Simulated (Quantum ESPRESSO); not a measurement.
# Calculated records

## SrAs2Ru2 (I4/mmm): zone-centre phonons

Symmetry: I4/mmm, No. 139, tetragonal system. Conventional cell: a = 4.153 Å, b = 4.153 Å, c = 10.733 Å, α = 90.00°, β = 90.00°, γ = 90.00°. Nearest to Sr lie 10 As at 3.29 to 3.89 Å and 8 Ru at 3.39 Å. As has 4 Ru at 2.40 Å and 5 As at 2.96 to 3.80 Å and 5 Sr at 3.29 to 3.89 Å nearest. Nearest to Ru lie 4 As at 2.40 Å and 4 Ru at 2.94 Å and 4 Sr at 3.39 Å. Farther neighbours are not listed.

```
CELL_PARAMETERS angstrom
-2.07671 2.07671 5.36662
2.07671 -2.07671 5.36662
2.07671 2.07671 -5.36662
ATOMIC_POSITIONS crystal
Sr 0.00000 0.00000 0.00000
As 0.63777 0.63777 0.00000
As 0.36223 0.36223 0.00000
Ru 0.25000 0.75000 0.50000
Ru 0.75000 0.25000 0.50000
```

- method: DFT LDA, scalar-relativistic, plane waves, GBRV ultrasoft pseudopotentials
- program: Quantum ESPRESSO 7.5
- settings of one run: cutoff 40 Ry, 6×6×6 k-mesh, Marzari-Vanderbilt occupations, smearing width 0.02 Ry, response threshold 1.00e-18, q point (0, 0, 0)
- notes: These are harmonic frequencies at zero temperature: anharmonic shifts and linewidths and thermal expansion are left out. In a metal the frequencies hang on the k mesh and the smearing, most of all near Kohn anomalies. The structure comes from a database and need not be the phase that is stable at ambient conditions.
- space group after relaxation: I4/mmm
- volume per atom: 18.5 Å³
- highest optical zone-centre mode (no LO-TO term): 287.1 cm⁻¹
- lowest optical zone-centre mode: 108.5 cm⁻¹
- imaginary optical modes at the zone centre (no q mesh in this session): none

At the LDA level the optical modes of SrAs2Ru2 (I4/mmm) at the zone centre run from 109 to 287 cm⁻¹. Of the 12 optical modes, 6 are infrared active alone and 6 are Raman active alone; inversion symmetry keeps the two sets apart.

Measured cost of this study's runs, whether or not they are used above (LDA, SrAs2Ru2, 5 atoms, k-mesh 6×6×6), on shared hosts:

| program | run | cutoff | hardware | runs | wall time |
| --- | --- | --- | --- | --- | --- |
| Quantum ESPRESSO's pw.x | SCF | 40 Ry | 4 MPI ranks of Arm Neoverse V1 | 2 | 34 to 36 s each |
| Quantum ESPRESSO's pw.x | cell relaxation | 48 Ry | 4 MPI ranks of Arm Neoverse V1 | 1 | 10 min |
| Quantum ESPRESSO's ph.x | phonons by linear response | 40 Ry | 4 MPI ranks of Arm Neoverse V1 | 1 | 29 min |
| Quantum ESPRESSO's dynmat.x | zone-centre modes, IR and Raman | 40 Ry | 1 thread of Arm Neoverse V1 | 2 | 0.45 to 0.47 s each |
| Quantum ESPRESSO's dynmat.x | zone-centre modes, IR and Raman (altered settings) | 40 Ry | 1 thread of Arm Neoverse V1 | 1 | 0.45 s |

Each time is that of one step. Some steps read the files of earlier runs, which need not all be listed here.

[Host names and launcher messages were left out of these logs when they were recorded.]

[Logs are printed without paths, hosts, clocks, repeated set-up lines and the standing remarks that a program may print on its own settings, such as how far it seeks lower states.]

[Hosts, paths, dates, database ids (printed as entryN), source tags and the programs' standing remarks are cut or masked in the printed files.]
